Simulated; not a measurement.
# ZrO2 (Cubic zirconia, Fm-3m): modes against biaxial strain in the (001) plane, part 2 of 3

Wanted: the shifts of the zone-centre modes of ZrO2 (Cubic zirconia, Fm-3m) with strain.

DFT LDA, scalar-relativistic, plane waves, PAW; PAW set soft_1.

So far. Step 3 (Tight relaxation): The forces vanish by symmetry and the pressure is -0.004 GPa, within the tolerances set. The cell now holds 10.58 Å³/atom.

The database entry behind the starting cell differs from later determinations by our own check (about 0.5 % short), so it need not match the best structure at ambient conditions.

### 4. Zone-centre response at rest

The modes at rest are the reference of the series, and the response to a field gives the dielectric tensor and the Born charges.

input.yaml

```yaml
crystal:
  lattice:
    - [0.0, 2.5132368733, 2.5132368733]
    - [2.5132368733, 0.0, 2.5132368733]
    - [2.5132368733, 2.5132368733, 0.0]
  atoms:
    - { symbol: O, position: [0.25, 0.25, 0.25] }
    - { symbol: O, position: [0.75, 0.75, 0.75] }
    - { symbol: Zr, position: [0.0, 0.0, 0.0] }
kpoints:
  mp_grid: { grid: [8, 8, 8] }
hamiltonian:
  xc: lda
  pseudopotentials: { kind: paw, paw: { folder: soft_1 }, xc_functional: pbe }
scf:
  occupations: { method: fixed }
output:
  eigenvalues: true
phonons:
  method: dfpt
  dielectric: true
  rigid_motions: translations
```

On the command line:

```
$ dft run input.yaml --threads 4 --pin off --max-ram 10240MiB --backend cpu --events-out ev --progress --plain --runs-dir out
```

Numbers of over 12 decimals in the logs are rounded to 6 here.

The log of the run:

```text
[...]
Crystal: 3 atoms, lattice volume = 31.749 Å³
Basis set: ecut = 420 eV, 609 PW (Γ), exchange–correlation on 48×48×48 points (8 copies of the dense FFT grid, shifted against one another)
Bands: 16, of which v1, the nominal top of the filled ones, is band 12 counted from 1 (11 counted from 0)
Symmetry: 48 space group operations
k-points: 95 of 512 (irreducible under 4 space group operations, time reversal used)
[...]
SCF iter   1: F=—  HF=-5193.751753 eV  |F-HF|=—  |Δ(HF+E_count)|=         —  Δρ=5.61e-2  dr2=9.30e-1  ethr=3.10e-3  ⟨swp⟩=4.0  Hψ=6721  notcnv=0  defer=190
[...]
SCF iter   9: F=-5193.579285 eV  HF=-5193.579285 eV  |F-HF|=7.28e-12  |Δ(HF+E_count)|=  5.10e-10  Δρ=1.49e-7  dr2=8.39e-12  ethr=1.00e-12  ⟨swp⟩=7.0  Hψ=9907  notcnv=0
SCF 1 converged in 9 iterations: F = -5193.579285 eV  dr2 = 8.39e-12
[...]
DFPT response loops at Γ: preconditioner auto → none (the input reference at scf.mixing.eps_inf says where Resta's filter doesn't serve); β = 0.50; Broyden in place of MSR1
SCF converged after 9 iterations
Free energy (F): -5193.579285 eV
[...]
Internal energy: -5193.579285 eV  (E = F + TS)
E sigma→0 (E₀):  -5193.579285 eV
Fermi energy:    12.358904 eV
[...]
--- Band table (eV; the first three rows and the last of 95) ---
  k-point 0: bands = [... 8 lower, 6.8559, 11.8030, 11.8030, 11.8030, 15.7098, 15.7098, 19.0098, 22.2153]
  k-point 1: bands = [... 8 lower, 7.3149, 11.4274, 11.5001, 11.5001, 16.0287, 16.0287, 19.4762, 21.6399]
  k-point 2: bands = [... 8 lower, 8.3771, 10.6801, 10.9870, 10.9870, 16.4817, 16.4817, 19.3484, 21.4990]
  k-point 94: bands = [... 8 lower, 9.8958, 9.8958, 10.9221, 12.1445, 16.8666, 17.0417, 19.0002, 19.0002]
--- Phonons (Γ-DFPT): 2 representative perturbations + reference, on 95 of 512 k-points (Σ response iterations 6) ---
  k mesh reduced under 4 symmetry operations, with k and −k counted as one. Each operation leaves every solved perturbation unchanged. A smaller set is not considered because the run solves the response to a homogeneous field
  ASR residual: 1.110e-4 → 0.000e0 eV/Å²; symmetrization residual: 1.120e-6 eV/Å²
  ASR residual per site (eV/Å²): 2.34e-5 2.34e-5 1.11e-4
  Γ frequencies (cm⁻¹): 0.00 0.00 0.00 262.41 262.41 262.41 580.30 580.30 580.30
  ε∞ (high-frequency dielectric tensor):
        5.801390     0.000000     0.000000
       -0.000000     5.801390     0.000000
        0.000000    -0.000000     5.801390
  ε⁰ (static dielectric tensor: ions relaxed, cell fixed):
       37.142149    -0.000000     0.000000
       -0.000000    37.142149    -0.000000
        0.000000    -0.000000    37.142149
  ε⁰ − ε∞ (ionic part):
       31.340759    -0.000000     0.000000
       -0.000000    31.340759    -0.000000
        0.000000    -0.000000    31.340759
  softest optical mode at Γ: 262.41 cm⁻¹; the repairs (sum rule, projections) moved no ω² at Γ by more than (0.75 cm⁻¹)²
  Born effective charges Z* (e; rows j = field, columns β = displacement):
    site 0:
        -2.87166    0.00000   -0.00000
        -0.00000   -2.87166    0.00000
        -0.00000   -0.00000   -2.87166
    site 1:
        -2.87166    0.00000   -0.00000
        -0.00000   -2.87166   -0.00000
         0.00000   -0.00000   -2.87166
    site 2:
         5.74332   -0.00000    0.00000
         0.00000    5.74332   -0.00000
        -0.00000    0.00000    5.74332
  Z* charge neutrality: 1.577e-6 e pre-enforcement
  k-mesh period / interband length: 28.4 Å / 1.39 Å = 20.53 at k = (0.0000, 0.0000, 0.0000), direct gap 3.907 eV — 14 or more, which is no proof of convergence
  optical modes at Γ without the LO–TO term, one row a degenerate level:
      ω (cm⁻¹)  modes    IR ((D/Å)²/amu)
        262.41      3            96.3759
        580.30      3             0.0000
  optical modes at Γ + LO–TO along q̂ = [1.0000, 0.0000, 0.0000]:
      ω (cm⁻¹)  modes    IR ((D/Å)²/amu)
        262.41      2            64.2506
        580.30      3             0.0000
        663.97      1            32.1253
  optical modes at Γ + LO–TO along q̂ = [0.0000, 1.0000, 0.0000]:
      ω (cm⁻¹)  modes    IR ((D/Å)²/amu)
        262.41      2            64.2506
        580.30      3             0.0000
        663.97      1            32.1253
  optical modes at Γ + LO–TO along q̂ = [0.0000, 0.0000, 1.0000]:
      ω (cm⁻¹)  modes    IR ((D/Å)²/amu)
        262.41      2            64.2506
        580.30      3             0.0000
        663.97      1            32.1253
```

The job ended after 23 s (4 threads of Intel Xeon at 2.50GHz (Skylake/Cascade Lake), shared host; peak memory 0.49 GiB).

The column dr2 measures how far the density is from self-consistency, as an energy; F and HF (Harris–Foulkes) agree once it is small.

This step gave:

* sum-rule residual before enforcement: 1.11e-4 eV/Å²
* miss of the charge sum rule: 1.58e-6 e
* point group: m-3m
* highest optical mode at the zone centre (no LO-TO term): 580.3 cm⁻¹
* lowest optical zone-centre mode: 262.4 cm⁻¹
* mean high-frequency dielectric constant: 5.801
* largest Born charge (third of the trace): 5.743 e
* mean static dielectric constant: 37.14
* top of the zone-centre spectrum with the field: 664.0 cm⁻¹

Without the LO-TO term. Patterns of degenerate modes are one choice out of their space. The modes at Γ (shares of kinetic energy by element, %):

```
mode  frequency (cm⁻¹)  symmetry  O %  Zr %
   1               0.0  acoustic   26    74
   2               0.0  acoustic   26    74
   3               0.0  acoustic   26    74
   4             262.4       T1u   74    26
   5             262.4       T1u   74    26
   6             262.4       T1u   74    26
   7             580.3       T2g  100     0
   8             580.3       T2g  100     0
   9             580.3       T2g  100     0
```

Displacements in mode 6 (262.4 cm⁻¹), the largest set to 1:
```
O1  -0.08  0.28  1.00
O2  -0.08  0.28  1.00
Zr3  0.03 -0.10 -0.35
```

Displacements in mode 9 (580.3 cm⁻¹), the largest set to 1:
```
O1   0.00 -0.21  1.00
O2   0.00  0.21 -1.00
Zr3  0.00  0.00  0.00
```

Optical modes at the zone centre, without and with the macroscopic field of the longitudinal modes; each column is sorted by frequency, so a row need not hold one and the same mode. Modes with and without the field, by row:

```
rank among optical modes  no field (cm⁻¹)  q along (1, 0, 0) (cm⁻¹)
                       1            262.4                     262.4
                       2            262.4                     262.4
                       3            262.4                     580.3
                       4            580.3                     580.3
                       5            580.3                     580.3
                       6            580.3                       664
```

Born charge (rows field, columns displacement) (e), principal values of the symmetric part by kind of site:

```
atom  atoms with these values    low  middle   high   mean
  O1                        2  -2.87   -2.87  -2.87  -2.87
 Zr3                        1   5.74    5.74   5.74   5.74
```

In full for Zr3:

```
5.74 0.00 0.00
0.00 5.74 0.00
0.00 0.00 5.74
```

High-frequency dielectric tensor:

```
5.80 0.00 0.00
0.00 5.80 0.00
0.00 0.00 5.80
```

Static dielectric tensor (ions relaxed, fixed cell):

```
37.14  0.00  0.00
 0.00 37.14  0.00
 0.00  0.00 37.14
```

Transverse modes. Lines of the infrared spectrum (strongest = 100):

```
position (cm⁻¹)  label  relative intensity
            262    T1u                 100
            580    T2g                 0.0
```

Before it was imposed, the acoustic sum rule was missed by 1.1e-4 eV/Å² and the charge sum rule by 1.6e-6 e. Small misses are needed for a sound result but don't prove that mesh and cutoff are converged. The lowest optical mode is real, 262 cm⁻¹.

### 5. A member of the series: biaxial strain of +4 % in the (001) plane

The cell takes a biaxial strain of +4 % in the (001) plane. The strained lengths are held, while the rest of the cell and the atoms relax.

input.yaml, the sections that differ from step 4:

```yaml
crystal:
  lattice:
    - [0.0, 2.6137663481, 2.4854025015]
    - [2.6137663481, 0.0, 2.4854025015]
    - [2.6137663481, 2.6137663481, 0.0]
  atoms:
    - { symbol: O, position: [0.25, 0.25, 0.25] }
    - { symbol: O, position: [0.75, 0.75, 0.75] }
    - { symbol: Zr, position: [0.0, 0.0, 0.0] }
  conventional_axes: [[-1, 1, 1], [1, -1, 1], [1, 1, -1]]
output:
  forces: true
  stress: true
  eigenvalues: true
relax:
  adjacent_minimum: "off"
  f_tol: 0.001
  max_steps: 60
  cell: { stress_tol: 0.01, fix: [a, b, gamma] }
# kpoints, hamiltonian, scf: as in step 4
# phonons: removed
```

The log of the run:

```text
[...]
Crystal: 3 atoms, lattice volume = 33.959 Å³
Basis set: ecut = 420 eV, 653 PW (Γ)
Bands: 16, of which v1, the nominal top of the filled ones, is band 12 counted from 1 (11 counted from 0)
Symmetry: 16 space group operations
[...]
k-points: 59 of 512
[...]
k-point 58: bands = [... 8 lower, 8.1684, 9.7056, 9.7056, 11.7275, 14.9041, 15.8380, 17.3681, 18.5365]
--- Relaxed structure (4 steps of the walk, 4 accepted, 2 SCFs on fresh bases) ---
[...]
cell:  # Å, volume = 33.8501 Å³
    - [0.0, 2.6137663481, 2.477399]
    - [2.6137663481, 0, 2.477399]
    - [2.6137663481, 2.6137663481, 0]
  atoms:
    - { symbol: O, position: [0.25, 0.25, 0.25] }
    - { symbol: O, position: [0.75, 0.75, 0.75] }
    - { symbol: Zr, position: [0, 0, 0] }
[key lines of the parts left out:]
SCF converged after 5 iterations
Free energy (F): -5193.389231 eV
Fermi energy:    11.727490 eV
P = ⅓ Tr σ = -15.0045 GPa (-150.045 kbar)
```

The job ended after 14 s (4 threads; peak memory 0.35 GiB; 26 s of CPU time).

The steps of the relaxation:

```
step  energy less that of the first step (eV)  largest force component (eV/Å)  pressure (GPa)  volume (Å³)
   1                                   0.0000                          0.0000          -15.68        33.96
   2                                  -0.0009                          0.0000          -14.40        33.76
   3                                  -0.0010                          0.0000          -15.00        33.85
  4*                                  -0.0005                          0.0000          -15.02        33.85
   5                                  -0.0006                          0.0000          -15.00        33.85
  6*                                  -0.0005                          0.0000          -15.00        33.85
```

Relaxation steps marked * repeat the geometry before them on a plane-wave basis chosen anew for their cell, so energy and pressure can jump there.

The run keeps the 16 symmetry operations that it works with, so distortions that break them were not tested.

```
conventional cell, symmetrised  before  after  change
                         a (Å)   3.696  3.696  -0.0 %
                         b (Å)   3.696  3.696  -0.0 %
                         c (Å)   4.971  4.955  -0.3 %
              volume (Å³/atom)   11.32  11.28  -0.3 %
```

Final coordinates:

```xyz
3
Lattice="0.0000 2.6138 2.4774 2.6138 0.0000 2.4774 2.6138 2.6138 0.0000" Properties=species:S:1:pos:R:3 pbc="T T T"
O     1.3069    1.3069    1.2387
O     3.9206    3.9206    3.7161
Zr    0.0000    0.0000    0.0000
```

This step gave:

```
pressure          : -15.00 GPa
gap on the k-mesh : 2.521 eV
volume per atom   : 11.28 Å³
```

The forces vanish by symmetry.

The cell shrank by 0.3 % in volume.

### 6. Modes of this member: biaxial strain of +4 % in the (001) plane

The zone-centre modes follow for biaxial strain of +4 % in the (001) plane, with the response to a field.

input.yaml, the sections that differ from step 5:

```yaml
crystal:
  lattice:
    - [0.0, 2.6137663481, 2.4773994045]
    - [2.6137663481, 0.0, 2.4773994045]
    - [2.6137663481, 2.6137663481, 0.0]
  atoms:
    - { symbol: O, position: [0.25, 0.25, 0.25] }
    - { symbol: O, position: [0.75, 0.75, 0.75] }
    - { symbol: Zr, position: [0.0, 0.0, 0.0] }
output:
  eigenvalues: true
phonons:
  method: dfpt
  dielectric: true
  rigid_motions: translations
# kpoints, hamiltonian, scf: as in step 5
# relax: removed
```

The log of the run:

```text
[...]
Crystal: 3 atoms, lattice volume = 33.850 Å³
Basis set: ecut = 420 eV, 653 PW (Γ), exchange–correlation on 50×50×50 points (8 copies of the dense FFT grid, shifted against one another)
Bands: 16, of which v1, the nominal top of the filled ones, is band 12 counted from 1 (11 counted from 0)
Symmetry: 16 space group operations
k-points: 260 of 512 (irreducible under 1 space group operation, time reversal used)
[...]
SCF iter   1: F=—  HF=-5193.506714 eV  |F-HF|=—  |Δ(HF+E_count)|=         —  Δρ=5.06e-2  dr2=7.59e-1  ethr=3.10e-3  ⟨swp⟩=4.0  Hψ=18409  notcnv=0  defer=507
[...]
SCF iter   8: F=-5193.389233 eV  HF=-5193.389233 eV  |F-HF|=5.91e-11  |Δ(HF+E_count)|=   2.29e-9  Δρ=5.63e-7  dr2=8.78e-11  ethr=1.00e-12  ⟨swp⟩=6.4  Hψ=27918  notcnv=0
SCF 1 converged in 8 iterations: F = -5193.389233 eV  dr2 = 8.78e-11
[...]
NSCF: frozen V_eff on 3 k-points
[...]
── the response to a field inside a basis, on 8×8×8 k-points: an SCF that follows is theirs, and a resumed run solves both again ──
Bands: 13, of which v1, the nominal top of the filled ones, is band 12 counted from 1 (11 counted from 0)
k-points: 144 of 512 (irreducible under 4 space group operations)
[...]
Eigensolver: Dense (144 Hₖ)
SCF iter   1: F=—  HF=-5193.393157 eV  |F-HF|=—  |Δ(HF+E_count)|=         —  Δρ=7.19e-4  dr2=2.55e-5  ethr=1.00e-1
[...]
SCF iter   4: F=-5193.393151 eV  HF=-5193.393151 eV  |F-HF|=4.45e-9  |Δ(HF+E_count)|=   1.23e-6  Δρ=1.66e-5  dr2=2.75e-8  ethr=2.28e-8
SCF 1 converged in 4 iterations: F = -5193.393151 eV  dr2 = 2.75e-8
[...]
SCF converged after 8 iterations
Free energy (F): -5193.389233 eV
[...]
Internal energy: -5193.389233 eV  (E = F + TS)
E sigma→0 (E₀):  -5193.389233 eV
Fermi energy:    11.727488 eV
[...]
--- Band table (eV; the first three rows and the last of 260) ---
  k-point 0: bands = [... 8 lower, 6.2367, 10.5720, 10.5720, 11.2662, 14.2484, 14.6453, 17.5663, 20.3424]
  k-point 1: bands = [... 8 lower, 6.6188, 10.2465, 10.3112, 10.9209, 14.5649, 14.8993, 18.0266, 19.8486]
  k-point 2: bands = [... 8 lower, 7.5654, 9.6036, 9.8827, 10.2817, 15.0732, 15.2106, 17.8736, 19.7208]
  k-point 259: bands = [... 8 lower, 8.8014, 8.8454, 9.6729, 9.7269, 15.0318, 15.2157, 17.1465, 19.4708]
[...]
k mesh reduced under 1 symmetry operation, with k and −k counted as one. Each operation leaves every solved perturbation unchanged. A smaller set is not considered because the run solves the response to a homogeneous field
  ASR residual: 3.807e-4 → 0.000e0 eV/Å²; symmetrization residual: 2.490e-6 eV/Å²
  ASR residual per site (eV/Å²): 6.52e-5 6.52e-5 3.81e-4
  Γ frequencies (cm⁻¹): 0.00 0.00 0.00 174.01 174.01 187.87 491.27 491.27 583.82
  ε∞ (high-frequency dielectric tensor):
        6.045921     0.000000    -0.000000
        0.000000     6.045921     0.000000
       -0.000000     0.000000     5.694144
  ε⁰ (static dielectric tensor: ions relaxed, cell fixed):
       75.543293     0.000000     0.000000
        0.000000    75.543293    -0.000000
        0.000000    -0.000000    58.643551
  ε⁰ − ε∞ (ionic part):
       69.497372     0.000000     0.000000
        0.000000    69.497372    -0.000000
        0.000000    -0.000000    52.949408
[...]
Born effective charges Z* (e; rows j = field, columns β = displacement):
    site 0:
        -2.92799   -0.00000   -0.00000
         0.00000   -2.92799    0.00000
        -0.00000    0.00000   -2.75934
    site 1:
        -2.92799   -0.00000   -0.00000
         0.00000   -2.92799    0.00000
        -0.00000    0.00000   -2.75934
    site 2:
         5.85597    0.00000    0.00000
        -0.00000    5.85597   -0.00000
         0.00000   -0.00000    5.51868
  Z* charge neutrality: 8.155e-4 e pre-enforcement
  solved inside a basis spanned on kpoints, on 8×8×8 k-points, its susceptibility summed on 12×12×12: ε∞ is read to err by 1.6e-2, Z* by 1.9e-2 e (field_mesh: kpoints solves on kpoints); Z* is corrected for what the basis lacks
  optical modes at Γ without the LO–TO term, one row a degenerate level:
      ω (cm⁻¹)  modes    IR ((D/Å)²/amu)
        174.01      2            66.7958
        187.87      1            29.6614
        491.27      2             0.0000
        583.82      1             0.0000
  optical modes at Γ + LO–TO along q̂ = [1.0000, 0.0000, 0.0000]:
      ω (cm⁻¹)  modes    IR ((D/Å)²/amu)
        174.01      1            33.3979
        187.87      1            29.6614
        491.27      2             0.0000
        583.82      1             0.0000
        615.09      1            33.3979
  optical modes at Γ + LO–TO along q̂ = [0.0000, 1.0000, 0.0000]:
      ω (cm⁻¹)  modes    IR ((D/Å)²/amu)
        174.01      1            33.3979
        187.87      1            29.6614
        491.27      2             0.0000
        583.82      1             0.0000
        615.09      1            33.3979
  optical modes at Γ + LO–TO along q̂ = [0.0000, 0.0000, 1.0000]:
      ω (cm⁻¹)  modes    IR ((D/Å)²/amu)
        174.01      2            66.7958
        491.27      2             0.0000
        583.82      1             0.0000
        602.92      1            29.6614
```

Wall time 2 min (4 threads); peak memory 0.82 GiB; 4.7 min of CPU time.

Numbers from this step:

* sum-rule residual before enforcement: 3.81e-4 eV/Å²
* miss of the charge sum rule: 8.15e-4 e
* estimated error of the dielectric tensor: 0.01608
* estimated error of the Born charges: 0.01943 e
* point group: 4/mmm
* highest optical mode at the zone centre (no LO-TO term): 583.8 cm⁻¹
* lowest optical zone-centre mode: 174.0 cm⁻¹
* mean high-frequency dielectric constant: 5.929
* largest Born charge (third of the trace): 5.744 e
* mean static dielectric constant: 69.91
* top of the zone-centre spectrum with the field: 615.1 cm⁻¹

Without the LO-TO term. Patterns of degenerate modes are one choice out of their space. Modes at Γ, with each element's share of the kinetic energy:

```
mode  frequency (cm⁻¹)  symmetry  O %  Zr %
   1               0.0  acoustic   26    74
   2               0.0  acoustic   26    74
   3               0.0  acoustic   26    74
   4             174.0        Eu   74    26
   5             174.0        Eu   74    26
   6             187.9       A2u   74    26
   7             491.3        Eg  100     0
   8             491.3        Eg  100     0
   9             583.8       B1g  100     0
```

Displacements in mode 4 (174.0 cm⁻¹), the largest set to 1:
```
O1   1.00 -0.86  0.00
O2   1.00 -0.86  0.00
Zr3 -0.35  0.30  0.00
```

Displacements in mode 9 (583.8 cm⁻¹), the largest set to 1:
```
O1   0.00  0.00  1.00
O2   0.00  0.00 -1.00
Zr3  0.00  0.00  0.00
```

Transverse modes. Infrared lines, with heights relative to the strongest:

```
position (cm⁻¹)  label  relative intensity
            174     Eu                 100
            188    A2u                  44
            491     Eg                 0.0
            584    B1g                 0.0
```

Without the LO-TO term the lowest optical mode is real, 174 cm⁻¹, and the highest lies at 583.8 cm⁻¹.

(Continued in part 3 of 3.)

[Logs are printed without paths, hosts, clocks, repeated set-up lines and the standing remarks that a program may print on its own settings, such as how far it seeks lower states.]

[Hosts, paths, dates, database ids (printed as entryN), source tags and the programs' standing remarks are cut or masked in the printed files.]
